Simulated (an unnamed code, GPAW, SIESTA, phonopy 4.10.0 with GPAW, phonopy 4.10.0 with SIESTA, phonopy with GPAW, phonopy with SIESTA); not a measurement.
**LiH (Fm-3m): modes at Γ in several programs**

Aim: the zone-centre modes of LiH (Fm-3m) from the forces on displaced atoms, in more than one program.

Main program and level: GPAW 26.7.0; DFT LDA, scalar-relativistic, plane waves, GPAW PAW setups (first level).

Report form: the programs' logs are mostly left out.

The database entry behind the starting cell differs from later determinations by our own check (the deuteride, about 0.2 % short), so it need not match the best structure at ambient conditions.

## (1) Starting point

Symmetry: Fm-3m, No. 225, cubic system. The conventional cell has a = 4.074 Å, b = 4.074 Å, c = 4.074 Å, α = 90.00°, β = 90.00°, γ = 90.00°. Nearest to Li lie 6 H at 2.04 Å. Nearest to H lie 6 Li at 2.04 Å. Farther neighbours are not listed.

## (2) A probe with smearing

A cheap run with smearing and empty bands tells whether the crystal has a gap, which sets the smearing width and the k meshes later on.

This step: DFT LDA, scalar-relativistic, plane waves, PAW (unnamed code).

input.yaml reads:

```yaml
crystal:
  lattice:
    - [0.0, 2.03675, 2.03675]
    - [2.03675, 0.0, 2.03675]
    - [2.03675, 2.03675, 0.0]
  atoms:
    - { symbol: Li, position: [0.0, 0.0, 0.0] }
    - { symbol: H, position: [0.5, 0.5, 0.5] }
kpoints:
  mp_grid: { grid: [8, 8, 8] }
hamiltonian:
  xc: lda
scf:
  occupations: { method: gaussian, width: 0.1 }
output:
  forces: true
  stress: true
  eigenvalues: true
```

Run with:

```sh
dft run input.yaml --threads 4 --pin off --max-ram 9216MiB --backend cpu --events-out ev --progress --plain --runs-dir out
```

Wall time 0.14 s (4 threads of Intel Xeon 6975P-C (Granite Rapids), shared host); peak memory 0.29 GiB; 0.26 s of CPU time.

Numbers from this step:

| Property | Result |
| --- | --- |
| pressure | -4.081 GPa |
| gap on the k-mesh | 2.656 eV |
| volume per atom | 8.449 Å³ |

A gap of 2.7 eV opens on this mesh, so the crystal is taken as an insulator; the start stands at -4.1 GPa.

## (3) Relaxing the cell, GPAW LDA

A level has its own equilibrium cell, which is sought here; levels that aren't relaxed below take the first one's cell. Plane waves don't move with the atoms and converge with the cutoff; the PAW setups add fixed atomic parts.

This step: DFT LDA, scalar-relativistic, plane waves, GPAW PAW setups (GPAW 26.7.0).

relax.py reads:

```python
import os
import numpy as np
from ase.io import read, write
from gpaw import GPAW, PW, FermiDirac
from ase.constraints import FixSymmetry
from ase.optimize import BFGS
from ase.filters import FrechetCellFilter

def calculator(label):
    return GPAW(mode=PW(850), xc='LDA', kpts={'size': (10, 10, 10), 'gamma': True}, occupations=FermiDirac(0.01),
                convergence={'forces': 1e-4, 'density': 1e-7}, maxiter=200, txt=label + '.txt')

atoms = read('POSCAR')
atoms.set_constraint(FixSymmetry(atoms, symprec=1e-3))
atoms.calc = calculator('relax')
opt = BFGS(FrechetCellFilter(atoms), trajectory='relax.traj')
if not opt.run(fmax=0.002, steps=80):
    raise RuntimeError('relaxation not converged')
print('cell', atoms.cell.cellpar().round(4), 'volume per atom', round(atoms.get_volume() / len(atoms), 4))
```

POSCAR reads:

```
Li H 
 1.0000000000000000
     0.0000000000000000    2.0367500000000001    2.0367500000000001
     2.0367500000000001    0.0000000000000000    2.0367500000000001
     2.0367500000000001    2.0367500000000001    0.0000000000000000
 Li  H  
   1   1
Direct
  0.0000000000000000  0.0000000000000000 -0.0000000000000000
  0.5000000000000000  0.5000000000000000  0.5000000000000000
```

Run with:

```sh
mpirun -n 4 gpaw python relax.py
```

The steps of the relaxation:

| step | energy less that of the first step (eV) | volume (Å³) |
| --- | --- | --- |
| 1 | 0.0000 | 16.90 |
| 2 | -0.0014 | 16.83 |
| 3 | -0.0182 | 15.19 |
| 4 | -0.0183 | 15.30 |

| conventional cell, symmetrised | before | after | change |
| --- | --- | --- | --- |
| a (Å) | 4.074 | 3.941 | -3.3 % |
| b (Å) | 4.074 | 3.941 | -3.3 % |
| c (Å) | 4.074 | 3.941 | -3.3 % |
| volume (Å³/atom) | 8.45 | 7.65 | -9.4 % |

The relaxed structure:

```xyz
2
Lattice="0.0000 1.9705 1.9705 1.9705 0.0000 1.9705 1.9705 1.9705 0.0000" Properties=species:S:1:pos:R:3 pbc="T T T"
Li    0.0000    0.0000    0.0000
H     1.9705    1.9705    1.9705
```

Numbers from this step:

```
volume per atom : 7.652 Å³
```

The cutoff is raised for this step, since the stress converges more slowly than the forces and a low one would shrink the cell.

## (4) Forces on displaced atoms, GPAW LDA (own cell)

At the zone centre all cells move alike, so single atoms of the unit cell are moved, by 0.02 Å along the few directions that symmetry leaves unlike.

forces.py reads:

```python
import os
import numpy as np
from ase.io import read, write
from gpaw import GPAW, PW, FermiDirac
from glob import glob
from ase.parallel import parprint, world

def calculator(label):
    return GPAW(mode=PW(600), xc='LDA', kpts={'size': (10, 10, 10), 'gamma': True}, occupations=FermiDirac(0.01),
                convergence={'forces': 1e-4, 'density': 1e-7}, maxiter=200, txt=label + '.txt')

forces = []
for name in sorted(glob('POSCAR-*')):
    atoms = read(name, format='vasp')
    atoms.calc = calculator(name.replace('POSCAR', 'disp'))
    forces.append(atoms.get_forces())
    parprint(name, 'energy', round(atoms.get_potential_energy(), 6), 'eV  largest force', round(float(abs(forces[-1]).max()), 5), 'eV/A', flush=True)
if world.rank == 0:
    np.save('forces.npy', np.array(forces))
```

POSCAR reads:

```
Li H 
 1.0000000000000000
     0.0000000000000000    1.9705434999999987    1.9705434999999991
     1.9705434999999989    0.0000000000000000    1.9705434999999991
     1.9705434999999989    1.9705434999999987    0.0000000000000000
 Li  H  
   1   1
Direct
  0.0000000000000000 -0.0000000000000000  0.0000000000000000
  0.5000000000000000  0.5000000000000000  0.4999999999999999
```

displace.py reads:

```python
import phonopy
from phonopy.interface.calculator import read_crystal_structure, write_supercells_with_displacements

cell, info = read_crystal_structure('POSCAR', interface_mode='vasp')
ph = phonopy.Phonopy(cell, supercell_matrix=[1, 1, 1], primitive_matrix='P')
ph.generate_displacements(distance=0.02)
write_supercells_with_displacements('vasp', ph.supercell, ph.supercells_with_displacements)
ph.save('phonopy_disp.yaml')
print(len(ph.supercells_with_displacements), 'displaced supercells of', len(ph.supercell), 'atoms')
```

Run with:

```sh
python displace.py
mpirun -n 4 gpaw python forces.py
```

Numbers from this step:

```
net force left over, by displaced cell : 0, 0 eV/Å
```

The largest force component is 0.018 eV/Å. The forces are taken at 600 eV, well under the cutoff of the relaxation, so they carry a larger basis error.

## (5) From forces to phonons, GPAW LDA (own cell)

Forces over shifts give the constants, symmetry fills in the rest, and the drift of the forces is removed so that the acoustic modes vanish at Γ.

phonons.py reads:

```python
import numpy as np
import phonopy

ph = phonopy.load('phonopy_disp.yaml', produce_fc=False, is_nac=False)
f = np.load('forces.npy')
ph.forces = f - f.mean(axis=1, keepdims=True)
ph.produce_force_constants()
ph.symmetrize_force_constants()
ph.run_qpoints([[0, 0, 0]])
print('THz', np.round(ph.qpoints.frequencies[0], 3))
ph.set_irreps([0, 0, 0], degeneracy_tolerance=0.05)
ph.show_irreps()
```

Run with:

```sh
python phonons.py
```

Worked out from the results:

| Item | Value |
| --- | --- |
| highest optical zone-centre mode (no LO-TO term) | 634.7 cm⁻¹ |
| lowest optical zone-centre mode | 634.7 cm⁻¹ |

No LO-TO term; unit eigenvectors of the mass-weighted matrix. Modes at Γ, with each element's share of the kinetic energy:

| mode | frequency (cm⁻¹) | symmetry | Li % | H % |
| --- | --- | --- | --- | --- |
| 1 | 0.0 | T1u | 87 | 13 |
| 2 | 0.0 | T1u | 87 | 13 |
| 3 | 0.0 | T1u | 87 | 13 |
| 4 | 634.7 | T1u | 13 | 87 |
| 5 | 634.7 | T1u | 13 | 87 |
| 6 | 634.7 | T1u | 13 | 87 |

Displacements in mode 5 (634.7 cm⁻¹), the largest set to 1:
```
Li1  0.00  0.00 -0.15
H2   0.00  0.00  1.00
```

The lowest optical mode at Γ lies at 635 cm⁻¹.

## (6) Relaxing the cell, SIESTA LDA DZP

A level has its own equilibrium cell, which is sought here; levels that aren't relaxed below take the first one's cell. Strictly confined atomic orbitals (DZP) keep the basis small; forces then carry an error of the basis and a ripple from the real-space grid.

This step: DFT LDA, numerical atomic orbitals (DZP), PseudoDojo norm-conserving pseudopotentials converted to PSML (SIESTA 5.4.2).

relax.py reads:

```python
import os
import numpy as np
from ase.io import read, write
from ase.units import Rydberg
from ase.calculators.siesta import Siesta
from ase.calculators.siesta.parameters import Species
from ase.constraints import FixSymmetry
from ase.optimize import BFGS
from ase.filters import FrechetCellFilter

def calculator(label):
    return Siesta(label='siesta', directory=label, command='mpirun -n 4 siesta < PREFIX.fdf > PREFIX.out', xc='PW92', basis_set='DZP',
                  energy_shift=0.005 * Rydberg, mesh_cutoff=800 * Rydberg, spin='non-polarized', pseudo_path=os.path.abspath('pseudo'), symlink_pseudos=True,
                  species=[Species(symbol=e, basis_set='DZP', pseudopotential=e + '.psml') for e in ['Li', 'H']],
                  fdf_arguments={'kgrid.MonkhorstPack': ['10 0 0 0.0', '0 10 0 0.0', '0 0 10 0.0'], 'SCF.DM.Tolerance': 1e-6, 'MaxSCFIterations': 200, 'SCF.MustConverge': True,
                                 'ElectronicTemperature': '0.01 eV', 'SCF.Mixer.Weight': 0.2, 'SCF.Mixer.History': 8, 'Diag.ParallelOverK': True, 'PAO.Polarization.NonPerturbative': True,
                                 'Grid.CellSampling': ['0.5 0.5 0.0', '0.5 0.0 0.5', '0.0 0.5 0.5']})

atoms = read('POSCAR')
atoms.set_constraint(FixSymmetry(atoms, symprec=1e-3))
atoms.calc = calculator('relax')
opt = BFGS(FrechetCellFilter(atoms), trajectory='relax.traj')
if not opt.run(fmax=0.002, steps=80):
    raise RuntimeError('relaxation not converged')
print('cell', atoms.cell.cellpar().round(4), 'volume per atom', round(atoms.get_volume() / len(atoms), 4))
```

POSCAR is that of step 4.

Run with:

```sh
python relax.py
```

Step by step:

| step | energy less that of the first step (eV) | volume (Å³) |
| --- | --- | --- |
| 1 | 0.0000 | 15.30 |
| 2 | 0.0000 | 15.29 |
| 3 | -0.0005 | 15.04 |

| conventional cell, symmetrised | before | after | change |
| --- | --- | --- | --- |
| a (Å) | 3.941 | 3.918 | -0.6 % |
| b (Å) | 3.941 | 3.918 | -0.6 % |
| c (Å) | 3.941 | 3.918 | -0.6 % |
| volume (Å³/atom) | 7.65 | 7.52 | -1.7 % |

The relaxed structure:

```cif
data_structure
_symmetry_space_group_name_H-M 'P 1'
_symmetry_Int_Tables_number 1
_cell_length_a 2.7706
_cell_length_b 2.7706
_cell_length_c 2.7706
_cell_angle_alpha 60.000
_cell_angle_beta 60.000
_cell_angle_gamma 60.000
_cell_volume 15.04
loop_
_atom_site_label
_atom_site_type_symbol
_atom_site_fract_x
_atom_site_fract_y
_atom_site_fract_z
_atom_site_occupancy
Li1 Li 0.00000 0.00000 0.00000 1
H2 H 0.50000 0.50000 0.50000 1
```

Numbers from this step:

* volume per atom: 7.519 Å³

Its volume is 1.7 % below that of the first level.

## (7) Forces on displaced atoms, SIESTA LDA DZP (own cell)

forces.py reads:

```python
import os
import numpy as np
from ase.io import read, write
from ase.units import Rydberg
from ase.calculators.siesta import Siesta
from ase.calculators.siesta.parameters import Species
from glob import glob

def calculator(label):
    return Siesta(label='siesta', directory=label, command='mpirun -n 4 siesta < PREFIX.fdf > PREFIX.out', xc='PW92', basis_set='DZP',
                  energy_shift=0.005 * Rydberg, mesh_cutoff=800 * Rydberg, spin='non-polarized', pseudo_path=os.path.abspath('pseudo'), symlink_pseudos=True,
                  species=[Species(symbol=e, basis_set='DZP', pseudopotential=e + '.psml') for e in ['Li', 'H']],
                  fdf_arguments={'kgrid.MonkhorstPack': ['10 0 0 0.0', '0 10 0 0.0', '0 0 10 0.0'], 'SCF.DM.Tolerance': 1e-6, 'MaxSCFIterations': 200, 'SCF.MustConverge': True,
                                 'ElectronicTemperature': '0.01 eV', 'SCF.Mixer.Weight': 0.2, 'SCF.Mixer.History': 8, 'Diag.ParallelOverK': True, 'PAO.Polarization.NonPerturbative': True,
                                 'Grid.CellSampling': ['0.5 0.5 0.0', '0.5 0.0 0.5', '0.0 0.5 0.5']})

forces = []
for name in sorted(glob('POSCAR-*')):
    atoms = read(name, format='vasp')
    atoms.calc = calculator(name.replace('POSCAR', 'disp'))
    forces.append(atoms.get_forces())
    print(name, 'energy', round(atoms.get_potential_energy(), 6), 'eV  largest force', round(float(abs(forces[-1]).max()), 5), 'eV/A', flush=True)
np.save('forces.npy', np.array(forces))
```

POSCAR reads:

```
Li H 
 1.0000000000000000
     0.0000000000000000    1.9591173999999991    1.9591173999999987
     1.9591173999999996    0.0000000000000000    1.9591173999999991
     1.9591173999999996    1.9591173999999996    0.0000000000000000
 Li  H  
   1   1
Direct
  0.0000000000000000  0.0000000000000000 -0.0000000000000000
  0.4999999999999999  0.4999999999999999  0.5000000000000001
```

displace.py is that of step 4.

Run with:

```sh
python displace.py
python forces.py
```

Numbers from this step:

| Item | Value |
| --- | --- |
| net force left over, by displaced cell | 7.00e-5, 1.00e-4 eV/Å |

The largest force component is 0.018 eV/Å.

## (8) Force constants by phonopy, SIESTA LDA DZP (own cell)

phonons.py is that of step 5.

Run with:

```sh
python phonons.py
```

Worked out from the results:

- highest optical zone-centre mode (no LO-TO term): 627.0 cm⁻¹
- lowest optical zone-centre mode: 627.0 cm⁻¹

No LO-TO term; unit eigenvectors of the mass-weighted matrix. The modes at Γ (shares of kinetic energy by element, %):

| mode | frequency (cm⁻¹) | symmetry | Li % | H % |
| --- | --- | --- | --- | --- |
| 1 | 0.0 | T1u | 87 | 13 |
| 2 | 0.0 | T1u | 87 | 13 |
| 3 | 0.0 | T1u | 87 | 13 |
| 4 | 627.0 | T1u | 13 | 87 |
| 5 | 627.0 | T1u | 13 | 87 |
| 6 | 627.0 | T1u | 13 | 87 |

The highest optical mode goes from 635 cm⁻¹ in the first level to 627 cm⁻¹, in a cell 1.7 % smaller.

## (9) Side by side: GPAW LDA 600 (own cell) and SIESTA LDA DZP (own cell)

Both runs label their modes, so like is set beside like.

Worked out from the results:

```
root-mean-square difference : 7.7 cm⁻¹
largest difference          : 7.7 cm⁻¹
```

Optical modes, paired by symmetry label. Frequencies side by side, by row:

| q (reciprocal lattice) | mode | GPAW LDA 600 (own cell) (cm⁻¹) | SIESTA LDA DZP (own cell) (cm⁻¹) |
| --- | --- | --- | --- |
| 0 0 0 | 4 | 634.7 | 627 |
| 0 0 0 | 5 | 634.7 | 627 |
| 0 0 0 | 6 | 634.7 | 627 |

The largest difference on the solved modes is 7.7 cm⁻¹, 1.2 % of the first level's highest frequency, on a mode that goes from 635 to 627 cm⁻¹.

## (10) The ladder

Results are set side by side.

Optical modes at the zone centre, no LO-TO term. Levels:

| level | volume (Å³/atom) | highest (cm⁻¹) | median (cm⁻¹) | lowest optical (cm⁻¹) | imaginary modes |
| --- | --- | --- | --- | --- | --- |
| GPAW LDA 600 (own cell) | 7.652 | 634.7 | 634.7 | 634.7 | 0 |
| SIESTA LDA DZP (own cell) | 7.519 | 627 | 627 | 627 | 0 |

The highest mode spans 627.0 to 634.7 cm⁻¹ over the rows.

## (11) Results

```yaml
space_group_after_relaxation: Fm-3m
highest_and_lowest_optical_mode_gpaw_lda_600_own_cell: 635 and 635 cm⁻¹
highest_and_lowest_optical_mode_siesta_lda_dzp_own_cell: 627 and 627 cm⁻¹
highest_optical_zone_centre_mode_no_lo_to_term_first_level: 634.7 cm⁻¹
```

What this shows: With GPAW LDA the optical modes of LiH at the zone centre lie at 635 cm⁻¹, so it is stable at Γ. Without the LO-TO term the highest polar mode is the transverse one. Each in its own relaxed cell, SIESTA LDA DZP misses GPAW LDA 600 by 1.2 % of its highest frequency (root mean square). No row of the table has an imaginary mode at the zone centre; other wavevectors were not solved. No LO-TO term was added to the displaced-cell results, so polar modes near Γ lack their splitting. These are harmonic frequencies at zero temperature: anharmonic shifts and linewidths and thermal expansion are left out.

[Host names and launcher messages were left out of these logs when they were recorded.]

[Logs are printed without paths, hosts, clocks, repeated set-up lines and the standing remarks that a program may print on its own settings, such as how far it seeks lower states.]

[Hosts, paths, dates, database ids (printed as entryN), source tags and the programs' standing remarks are cut or masked in the printed files.]
